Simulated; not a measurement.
Computed results, one entry a study.

```
Lattice dynamics of YRh (Pm-3m)
1.0
     3.38346    0.00000    0.00000
     0.00000    3.38346    0.00000
     0.00000    0.00000    3.38346
Y Rh
1 1
Direct
  0.50000 0.50000 0.50000
  0.00000 0.00000 0.00000
# method: DFT PBEsol, scalar-relativistic, plane waves, PAW; PAW set soft_1
# program: unnamed code
# settings of one run: cutoff 420 eV, 12×12×12 k-mesh, 4×4×4 q-mesh, Methfessel-Paxton occupations, smearing width 0.2 eV, PAW set soft 1
# cost: 2 runs, 8.1 min in all on 4 threads of Arm Neoverse N1, shared host (the runs of this entry)
# notes: With no gap, or one that is small against the smearing, the frequencies hang on the k mesh and the smearing, most of all near Kohn anomalies. The PAW files were made for PBE and serve the other functionals too. These are harmonic frequencies at zero temperature: anharmonic shifts, linewidths and thermal expansion are left out.
# space group (within 0.01 Å): Pm-3m
# volume per atom: 19.4 Å³
# electronic character: no gap on this mesh
# highest optical mode at the zone centre (no LO-TO term): 146 cm⁻¹
# lowest optical zone-centre mode: 146 cm⁻¹
# lowest mode on the q mesh (acoustic modes at Γ apart): 52.5 cm⁻¹
# highest frequency on the path or at a solved wavevector: 208 cm⁻¹
# zero-point energy per atom: 23.8 meV
# heat capacity at 300 K: 24.1 J/(mol atoms K)
# vibrational entropy at 300 K: 39.0 J/(mol atoms K)
# Debye temperature (second moment): 249 K
# imaginary modes on the 4×4×4 q mesh: none
```

[Logs are printed without paths, hosts, clocks, repeated set-up lines and the standing remarks that a program may print on its own settings, such as how far it seeks lower states.]

[Hosts, paths, dates, database ids (printed as entryN), source tags and the programs' standing remarks are cut or masked in the printed files.]
